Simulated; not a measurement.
# Effective band structure of Li3BrO with Cl on a Br site

Aim: the bands of Li3BrO with Cl on a Br site unfolded onto the small cell's zone, to see what the defect does to them.

Calculated with an electronic-structure code; DFT, PBE, plane-wave PAW, default files, scalar-relativistic.

## Step 1: The host crystal

It takes space group Pm-3m (No. 221, cubic). Conventional cell: a = 4.056 Å, b = 4.056 Å, c = 4.056 Å, α = 90.00°, β = 90.00°, γ = 90.00°. Nearest to Br lie 12 Li at 2.87 Å. Nearest to O lie 6 Li at 2.03 Å. Nearest to Li lie 2 O at 2.03 Å and 4 Br at 2.87 Å and 8 Li at 2.87 Å. Farther neighbours and most contacts between anions are not listed.

## Step 2: The host crystal

The perfect host is the reference for the supercell.

input.yaml reads:

```yaml
crystal:
  lattice:
    - [4.056, 0.0, 0.0]
    - [0.0, 4.056, 0.0]
    - [0.0, 0.0, 4.056]
  atoms:
    - { symbol: Br, position: [0.5, 0.5, 0.5] }
    - { symbol: O, position: [0.0, 0.0, 0.0] }
    - { symbol: Li, position: [0.0, 0.0, 0.5] }
    - { symbol: Li, position: [0.0, 0.5, 0.0] }
    - { symbol: Li, position: [0.5, 0.0, 0.0] }
kpoints:
  mp_grid: { grid: [6, 6, 6] }
scf:
  occupations: { method: fermi_dirac, width: 0.02 }
  n_extra_bands: 4
hamiltonian:
  xc: pbe
  pseudopotentials: { kind: paw }
output:
  forces: true
  stress: true
```

Run with:

```
> dft run input.yaml --threads 2 --pin off --max-ram 6144MiB --backend cpu --events-out ev --progress --plain --runs-dir out
```

Numbers of over 12 decimals in the logs are rounded to 6 here.

The program printed:

```text
scf.n_extra_bands = 4 over 11 filled bands (N_el = 22.0): the run solves 15 bands
Engine: dft, aarch64-unknown-linux-gnu
Pseudopotentials: kind: paw
Pseudopotential: Br, paw, valence charge 7, recommended cutoff 420 eV (normal), Br.paw
Pseudopotential: O, paw, valence charge 6, recommended cutoff 420 eV (normal), O.paw
Pseudopotential: Li, paw, valence charge 3, recommended cutoff 420 eV (normal), Li.paw
Functional definition: PBE
  parameter kappa = 0.804
  parameter beta = 0.066725
  exchange = pbe_x(kappa = kappa, mu = beta*pi^2/3)
  correlation = pbe_c(beta = beta)
Crystal: 5 atoms, lattice volume = 66.726 Å³
Basis set: ecut = 420 eV, 1309 PW (Γ), exchange–correlation on 60×60×60 points (8 copies of the dense FFT grid, shifted against one another)
Bands: 15, of which v1, the nominal top of the filled ones, is band 11 counted from 1 (10 counted from 0)
Symmetry: 48 space group operations
Space group: Pm-3m (ITA 221), of the structure as read, at distance tolerance 4.1e-5 Å
k-points: 20 of 216
Non-local potential: Br, projectors of the file, l = 0: 2, l = 1: 2, l = 2: 2
Non-local potential: O, projectors of the file, l = 0: 2, l = 1: 2, l = 2: 1
Non-local potential: Li, projectors of the file, l = 0: 3, l = 1: 2, l = 2: 1
PAW form: soft (Blöchl's): semilocal exchange-correlation on the pseudo side does not see the compensation charge
PAW one-centre angular grid: Br, 110 points (default); XC on 64 Gauss nodes
PAW one-centre angular grid: O, 110 points (default); XC on 64 Gauss nodes
PAW one-centre angular grid: Li, 110 points (default); XC on 64 Gauss nodes
Initial density: superposition of atomic densities (neutral atoms: chi_scale 0, normalization atom), corrected by the library's trained network
Initial wavefunctions: pseudopotential atomic-orbital guess
Functional: x = pbe(κ = 0.804, μ = 0.219515), c = pbe(β = 0.066725)
SCF iter   1: F=—  HF=-3970.666039 eV  |F-HF|=—  |Δ(HF+E_count)|=         —  Δρ=9.43e-4  dr2=8.13e-4  ethr=1.77e-3  ⟨swp⟩=7.2  Hψ=1683  notcnv=0
preconditioner: auto → Resta (q_TF=auto, 2.268 Å⁻¹)  ε∞=3.4  [insulator: Δε(μ)=4.077 eV  Ē_g=11.860 eV  σ=0.020 eV  W_gap=1.00  n_scr=18 (ndim 8)  ℏωp=18.2 eV  f_vac=0.000  D(μ)=0.00/eV (n_scr^D=0)  ε∞_Penn≈3.4]
SCF iter   2: F=—  HF=-3970.665695 eV  |F-HF|=—  |Δ(HF+E_count)|=   3.44e-4  Δρ=2.85e-4  dr2=3.43e-5  ethr=3.70e-6  ⟨swp⟩=2.4  Hψ=695  notcnv=0
SCF iter   3: F=—  HF=-3970.665675 eV  |F-HF|=—  |Δ(HF+E_count)|=   2.01e-5  Δρ=1.64e-4  dr2=7.71e-6  ethr=1.56e-7  ⟨swp⟩=2.0  Hψ=460  notcnv=0
SCF iter   4: F=—  HF=-3970.665697 eV  |F-HF|=—  |Δ(HF+E_count)|=   2.14e-5  Δρ=7.60e-5  dr2=3.11e-6  ethr=3.50e-8  ⟨swp⟩=2.0  Hψ=459  notcnv=0
iter 5 did not close the SCF: its close was put off for the readings that it lacked (scf_convergence_deferred on its scf_iter line)
SCF iter   5: F=-3970.665704 eV  HF=-3970.665703 eV  |F-HF|=1.32e-7  |Δ(HF+E_count)|=   6.73e-6  Δρ=1.09e-5  dr2=7.01e-8  ethr=1.41e-8  ⟨swp⟩=2.0  Hψ=430  notcnv=0
SCF iter   6: F=-3970.665704 eV  HF=-3970.665704 eV  |F-HF|=6.87e-11  |Δ(HF+E_count)|=   1.55e-7  Δρ=2.69e-6  dr2=3.01e-9  ethr=3.19e-10  ⟨swp⟩=3.0  Hψ=1218  notcnv=0
SCF 1 converged in 6 iterations: F = -3970.665704 eV  dr2 = 3.01e-9
  greatest PAW one-centre occupation: 1.000 electrons in one spin orbital (limit 2), on the Li atom at site 4 (counted from 0), in its partial waves of l = 0
SCF converged after 6 iterations
Free energy (F): -3970.665704 eV
Harris-Foulkes:  -3970.665704 eV  (|F-HF|=6.87e-11)
Internal energy: -3970.665704 eV  (E = F + TS)
E sigma→0 (E₀):  -3970.665704 eV
Fermi energy:    5.286275 eV
--- Per-component energies (eV) ---
  E_band       = -272.626603
  E_kinetic    = 375.586598
  E_local      = -933.382175  (includes V_loc(G=0)·N_el)
  E_nonlocal   = 18.787193
  E_hartree    = 296.889392
  E_xc         = -372.868044
  E_vxc        = -242.312644  (∫ρ·V_xc dr)
  E_paw        = -2467.499815  (= ΣΔE_a)
  E_vpaw       = -85.086047  (= ΣTr[D̂ρ^β])
  E_aug_tail   = 0.002542  (compensation charges beyond the density's cutoff)
  E_ewald      = -888.181394
  E_smearing   = -0.000000  (= −TS)
  E_closure    = -0.000000  (closes the sum)
  Σ components = -3970.665704   (vs F -3970.665704, Δ=0.00e0)
--- Forces (eV/Å), atoms counted from 1 ---
  atom   1  Br     0.00000000     0.00000000     0.00000000
  atom   2  O     -0.00000000     0.00000000    -0.00000000
  atom   3  Li     0.00000000     0.00000000    -0.00000000
  atom   4  Li     0.00000000    -0.00000000     0.00000000
  atom   5  Li     0.00000000    -0.00000000     0.00000000
  max |Σ_I F_I| component: 5.85e-30 eV/Å
--- Stress (GPa, compression-positive) ---
       -2.274746      -0.000000      -0.000000
        0.000000      -2.274746       0.000000
        0.000000       0.000000      -2.274746
  P = ⅓ Tr σ = -2.2747 GPa (-22.747 kbar)
```

Run time: 0.81 s. Hardware: 2 threads of Arm Neoverse V1, shared host; peak memory 0.32 GiB; 1.5 s of CPU time.

In the SCF lines HF is the Harris–Foulkes energy and dr2 the Hartree energy of the density residual, in eV; the loop may stop once dr2 is under the threshold and the program's other checks hold. Hψ counts applications of the Hamiltonian.

Numbers from this step:

* free energy: -3970.6657 eV
* Fermi energy: 5.286 eV
* gap by band count: 4.084 eV
* symmetry operations: 48
* pressure: -2.275 GPa

At -2.3 GPa the cell is away from the equilibrium volume of this level: left free, it would shrink.

## Step 3: Relaxing the atoms

System of this step: Li12Br3ClO4. The cell holds 20 atoms: 3 Br, 1 Cl, 4 O and 12 Li. Cell: a = 7.025 Å, b = 7.025 Å, c = 7.025 Å, α = 109.5°, β = 109.5°, γ = 109.5°. It derives from Li3BrO. How the cell was made: dopant; site: Br; dopant: Cl. Nearest the centre at fractional (0.000, 0.000, 0.500): Cl2 at 0.00 Å, Li16 at 2.87 Å, Li19 at 2.87 Å, Li13 at 2.87 Å, Li10 at 2.87 Å, Li12 at 2.87 Å, Li9 at 2.87 Å, Li15 at 2.87 Å.

Atoms near a foreign or missing neighbour move off the ideal sites, so they are relaxed first.

input.yaml reads:

```yaml
crystal:
  lattice:
    - [4.056, -4.056, -4.056]
    - [-4.056, 4.056, -4.056]
    - [4.056, 4.056, 4.056]
  atoms:
    - { symbol: Br, position: [0.5, 0.5, 0.5] }
    - { symbol: Cl, position: [0.0, 0.0, 0.5], spin: 0.3 }
    - { symbol: Br, position: [0.0, 0.5, 0.0] }
    - { symbol: Br, position: [0.5, 0.0, 0.0] }
    - { symbol: O, position: [0.5, 0.5, 0.0] }
    - { symbol: O, position: [0.0, 0.0, 0.0] }
    - { symbol: O, position: [0.0, 0.5, 0.5] }
    - { symbol: O, position: [0.5, 0.0, 0.5] }
    - { symbol: Li, position: [0.25, 0.25, 0.0] }
    - { symbol: Li, position: [0.75, 0.75, 0.0], spin: 0.3 }
    - { symbol: Li, position: [0.75, 0.25, 0.5], spin: 0.3 }
    - { symbol: Li, position: [0.25, 0.75, 0.5], spin: 0.3 }
    - { symbol: Li, position: [0.5, 0.75, 0.25], spin: 0.3 }
    - { symbol: Li, position: [0.0, 0.25, 0.25], spin: 0.3 }
    - { symbol: Li, position: [0.0, 0.75, 0.75], spin: 0.3 }
    - { symbol: Li, position: [0.5, 0.25, 0.75] }
    - { symbol: Li, position: [0.75, 0.5, 0.25], spin: 0.3 }
    - { symbol: Li, position: [0.25, 0.0, 0.25], spin: 0.3 }
    - { symbol: Li, position: [0.25, 0.5, 0.75] }
    - { symbol: Li, position: [0.75, 0.0, 0.75], spin: 0.3 }
magnetization:
  spin_polarized: true
kpoints:
  mp_grid: { grid: [4, 4, 4] }
scf:
  occupations: { method: fermi_dirac, width: 0.02 }
  n_extra_bands: 16
hamiltonian:
  xc: pbe
  pseudopotentials: { kind: paw }
output:
  forces: true
relax:
  f_tol: 0.04
  max_steps: 40
```

The program printed:

```text
Warning: the band count 60 (scf.n_extra_bands) hosts the net moment |M| = 3.0000 μB (N_el = 88) but caps the reachable moment at 2·n_bands − N_el = 32.0000 μB, below the 66 bands that the automatic rule leaves for it — a moment growing past the seed, or the majority channel's smearing tail, pins there with fewer empty majority states than that count leaves; raise or omit scf.n_extra_bands unless the cap is intended
[...]
Crystal: 20 atoms, lattice volume = 266.903 Å³
Basis set: ecut = 420 eV, 5233 PW (Γ), exchange–correlation on 96×96×96 points (8 copies of the dense FFT grid, shifted against one another)
Bands: 60, of which v1, the nominal top of the filled ones, is band 44 counted from 1 (43 counted from 0)
Symmetry: 6 space group operations
[...]
k-points: 13 of 64 (time reversal used)
[...]
Starting moments: Σ|m| = 3 μB on 10 of 20 sites
[...]
SCF iter   1: F=—  HF=-14183.701308 eV  |F-HF|=—  |Δ(HF+E_count)|=         —  Δρ=4.38e-2 (↑2.80e-2 ↓4.38e-2)  dr2=1.55e1  dr2_m=1.56e0  M=0.000 μB ∫|m|=0.198 μB  β_m=0.30  ethr=3.10e-3  ⟨swp⟩=12.0  Hψ=8912  notcnv=0  defer=28
[...]
spin=Collinear: Resta preconditioning applied to the charge; magnetization (m = ρ↑ − ρ↓) channel mixes plain (no charge-response kernel on spin).
SCF iter   2: F=—  HF=-14180.831210 eV  |F-HF|=—  |Δ(HF+E_count)|=    2.87e0  Δρ=2.94e-2 (↑1.62e-2 ↓2.94e-2)  dr2=4.94e0  dr2_m=7.72e-1  M=0.000 μB ∫|m|=0.159 μB  β_m=0.30  ethr=3.10e-3  ⟨swp⟩=2.0  Hψ=2414  notcnv=0  defer=248
[...]
SCF iter   6: F=—  HF=-14179.451458 eV  |F-HF|=—  |Δ(HF+E_count)|=   2.61e-2  Δρ=4.74e-3 (↑4.74e-3 ↓4.21e-3)  dr2=2.84e-3  dr2_m=4.79e-2  M=0.000 μB ∫|m|=0.056 μB  β_m=0.30  ethr=3.83e-5  ⟨swp⟩=2.0  Hψ=2266  notcnv=0  defer=244
[...]
spin-set hold released at iteration 6 (site moments contracting): the magnetisation degrees of freedom join the quasi-Newton model from the next iteration; the mixer history was flushed
SCF iter   7: F=—  HF=-14179.464216 eV  |F-HF|=—  |Δ(HF+E_count)|=   1.28e-2  Δρ=3.35e-3 (↑3.35e-3 ↓2.98e-3)  dr2=1.58e-3  dr2_m=2.39e-2  M=0.000 μB ∫|m|=0.044 μB  β_m=0.65  ethr=3.22e-6  ⟨swp⟩=2.3  Hψ=2134  notcnv=0  defer=244
[...]
SCF iter  12: F=-14179.478488 eV  HF=-14179.478488 eV  |F-HF|=2.18e-9  |Δ(HF+E_count)|=   6.89e-7  Δρ=1.21e-6 (↑1.21e-6 ↓1.03e-6)  dr2=1.00e-8  dr2_m=1.44e-9  M=0.000 μB ∫|m|=0.000 μB  ethr=4.74e-10  ⟨swp⟩=2.0  Hψ=2808  notcnv=0
WARN: the starting moments were not kept: the SCF closed with an absolute magnetisation of 6.8e-5 μB, where they sum to 3 μB in size (10 sites). That is at most 0.1 of that sum. Measured as dr2_m measures the in/out step, that magnetisation stands 6.0e-10 eV from none, at or under the dr2_threshold of 4.0e-5 eV: it is no larger than a step whose dr2_m would equal this threshold. The system may hold no moment; this SC [...]
SCF 1 converged in 12 iterations: F = -14179.478488 eV  dr2 = 1.00e-8
[...]
relax step   1: F+E_penalty+E_count = -14179.47848839 eV  Δ(F+E_penalty+E_count) = +0.000e0 eV  max|allowed force component| = 4.810e-2 eV/Å  Δτ_max = 0.0000 Å  (12 SCF iters, dr2 threshold 4.00e-5 eV, accepted)
[...]
Starting moments: Σ|m| = 3 μB on 10 of 20 sites; this step starts from the density that it was given
[...]
iter 1 solved again at ethr=8.41e-6 eV; its pass at ethr=3.10e-3 eV (dr2=7.40e-3 eV) is discarded
[...]
SCF iter   7: F=-14179.479186 eV  HF=-14179.479186 eV  |F-HF|=6.98e-9  |Δ(HF+E_count)|=   2.15e-8  Δρ=1.12e-6 (↑1.09e-6 ↓1.12e-6)  dr2=2.41e-8  dr2_m=4.28e-11  M=0.000 μB ∫|m|=0.000 μB  ethr=1.14e-10  ⟨swp⟩=4.0  Hψ=4228  notcnv=0
the starting moments were not kept: the SCF closed with an absolute magnetisation of 2.5e-6 μB, where they sum to 3 μB in size (10 sites). That is at most 0.1 of that sum. Measured as dr2_m measures the in/out step, that magnetisation stands 1.1e-12 eV from none, at or under the dr2_threshold of 1.0e-7 eV: it is no larger than a step whose dr2_m would equal this threshold.
SCF 2 converged in 7 iterations: F = -14179.479186 eV  dr2 = 2.41e-8
[...]
relax step   2: F+E_penalty+E_count = -14179.47918633 eV  Δ(F+E_penalty+E_count) = -6.979e-4 eV  max|allowed force component| = 4.513e-2 eV/Å  Δτ_max = 0.0249 Å  (7 SCF iters, accepted)
SCF iter   1: F=—  HF=-14179.479850 eV  |F-HF|=—  |Δ(HF+E_count)|=         —  Δρ=1.27e-3 (↑4.77e-4 ↓1.27e-3)  dr2=1.72e-3  dr2_m=1.49e-3  M=0.000 μB ∫|m|=0.013 μB  β_m=0.30  ethr=1.95e-5  ⟨swp⟩=3.7  Hψ=3353  notcnv=0  defer=244
[...]
SCF iter   7: F=-14179.483766 eV  HF=-14179.483766 eV  |F-HF|=5.42e-10  |Δ(HF+E_count)|=   1.84e-8  Δρ=3.76e-7 (↑3.49e-7 ↓3.76e-7)  dr2=3.10e-9  dr2_m=8.14e-12  M=0.000 μB ∫|m|=0.000 μB  ethr=1.02e-10  ⟨swp⟩=1.8  Hψ=4542  notcnv=0
[...]
SCF 3 converged in 7 iterations: F = -14179.483766 eV  dr2 = 3.10e-9
relax step   3: F+E_penalty+E_count = -14179.48376630 eV  Δ(F+E_penalty+E_count) = -4.580e-3 eV  max|allowed force component| = 9.469e-4 eV/Å  Δτ_max = 0.0117 Å  (7 SCF iters, accepted)
SCF converged after 7 iterations
Magnetization: 0.0000 μB (44.0000 up, 44.0000 down)
Absolute magnetization: 0.0000 μB (∫|ρ↑−ρ↓|, with the PAW one-centre terms)
[...]
Per-site moments (μB) at R_I (Å): [(-1.0041716596782255e-10, 1.183073), (-2.914151138970629e-8, 1.177630), (-1.004171612811849e-10, 1.183073), (-1.0041711483664863e-10, 1.183073), (1.5127728632251207e-8, 0.836568), (1.0549398776423624e-8, 0.836567), (1.05493987340363e-8, 0.836567), (1.0549398766762669e-8, 0.836567), (-1.312290034953055e-9, 0.836567), (-2.844219167569318e-10, 0.836567), (-8.159001603822494e-10, 0.8365 [...]
Free energy (F): -14179.483766 eV
[...]
Internal energy: -14179.483766 eV  (E = F + TS)
E sigma→0 (E₀):  -14179.483766 eV
Fermi energy:    5.032672 eV
[...]
--- Forces (eV/Å), atoms counted from 1 ---
  atom   1  Br     0.00000081     0.00000081    -0.00000190
  atom   2  Cl    -0.00000236    -0.00000236     0.00000236
  atom   3  Br     0.00000081     0.00000190    -0.00000081
  atom   4  Br     0.00000190     0.00000081    -0.00000081
  atom   5  O      0.00000168     0.00000168    -0.00000168
  atom   6  O     -0.00000025    -0.00000025     0.00000226
  atom   7  O     -0.00000226    -0.00000025     0.00000025
  atom   8  O     -0.00000025    -0.00000226     0.00000025
  atom   9  Li     0.00094706     0.00094706    -0.00000240
  atom  10  Li    -0.00094651    -0.00094651     0.00000260
  atom  11  Li    -0.00094568     0.00094653     0.00000009
  atom  12  Li     0.00094653    -0.00094568     0.00000009
  atom  13  Li    -0.00094651    -0.00000260     0.00094651
  atom  14  Li    -0.00094568    -0.00000009    -0.00094653
  atom  15  Li     0.00094653    -0.00000009     0.00094568
  atom  16  Li     0.00094706     0.00000240    -0.00094706
  atom  17  Li    -0.00000260    -0.00094651     0.00094651
  atom  18  Li    -0.00000009    -0.00094568    -0.00094653
  atom  19  Li     0.00000240     0.00094706    -0.00094706
  atom  20  Li    -0.00000009     0.00094653     0.00094568
  max |Σ_I F_I| component: 2.48e-6 eV/Å
--- Relaxed structure (3 steps of the walk, 3 accepted, 0 SCFs on fresh bases) ---
  F+E_penalty+E_count = -14179.48376630 eV   max|allowed force component| = 9.469e-4 eV/Å
  atoms:
    - { symbol: Br, position: [0.500000, 0.500000, 0.500000] }
    - { symbol: Cl, position: [3.396131627309007e-7, 3.396131627309007e-7, 0.500000] }
    - { symbol: Br, position: [-9.081133545141284e-8, 0.500000, -1.0435444269818461e-7] }
    - { symbol: Br, position: [0.500000, -9.081133545141284e-8, -1.0435444269818461e-7] }
    - { symbol: O, position: [0.500000, 0.500000, 3.2632259869716024e-8] }
    - { symbol: O, position: [2.817784855512172e-9, 2.8177848555195166e-9, 1.1422465264181778e-8] }
    - { symbol: O, position: [2.8177848555121633e-9, 0.500000, 0.500000] }
    - { symbol: O, position: [0.500000, 2.8177848555195066e-9, 0.500000] }
    - { symbol: Li, position: [0.248852, 0.248852, -0.00229491] }
    - { symbol: Li, position: [0.751148, 0.751148, 0.00229488] }
    - { symbol: Li, position: [0.751147, 0.248853, 0.500000] }
    - { symbol: Li, position: [0.248853, 0.751147, 0.500000] }
    - { symbol: Li, position: [0.502295, 0.751148, 0.251148] }
    - { symbol: Li, position: [-1.6955009729752515e-8, 0.248853, 0.251147] }
    - { symbol: Li, position: [-1.6955009729752515e-8, 0.751147, 0.748853] }
    - { symbol: Li, position: [0.497705, 0.248852, 0.748852] }
    - { symbol: Li, position: [0.751148, 0.502295, 0.251148] }
    - { symbol: Li, position: [0.248853, -1.6955009729318835e-8, 0.251147] }
    - { symbol: Li, position: [0.248852, 0.497705, 0.748852] }
    - { symbol: Li, position: [0.751147, -1.6955009729318835e-8, 0.748853] }
```

The job ended after 52 s (2 threads; peak memory 0.73 GiB; 1.7 min of CPU time).

The steps of the relaxation:

```
step  energy less that of the first step (eV)  largest force component (eV/Å)
   1                                   0.0000                          0.0481
   2                                  -0.0007                          0.0451
   3                                  -0.0053                          0.0009
```

The run keeps the 6 symmetry operations that it works with, so distortions that break them were not tested.

The atoms that moved most (Å):

```
atom      dx      dy      dz  length
 Li9  -0.009  -0.009   0.000   0.013
Li16  -0.009   0.000   0.009   0.013
Li19   0.000  -0.009   0.009   0.013
Li18   0.000   0.009   0.009   0.013
Li14   0.009   0.000   0.009   0.013
Li20   0.000  -0.009  -0.009   0.013
Li15  -0.009   0.000  -0.009   0.013
Li12  -0.009   0.009   0.000   0.013
```

Numbers from this step:

| Item | Value |
| --- | --- |
| free energy | -14179.4838 eV |
| Fermi energy | 5.033 eV |
| gap by band count | 4.004 eV |
| symmetry operations | 6 |

The relaxation ends 0.3 meV an atom lower, with a largest force component of 9.5e-4 eV/Å. No moment survives the cycle: this start ends non-magnetic.

(Part 1 of 3 ends here.)

[Logs are printed without paths, hosts, clocks, repeated set-up lines and the standing remarks that a program may print on its own settings, such as how far it seeks lower states.]

[Hosts, paths, dates, database ids (printed as entryN), source tags and the programs' standing remarks are cut or masked in the printed files.]

[Maps of the electrostatic potential energy from the program leave out the sawtooth potential of an applied field or a dipole correction, so their vacuum need not be flat; work functions include it.]
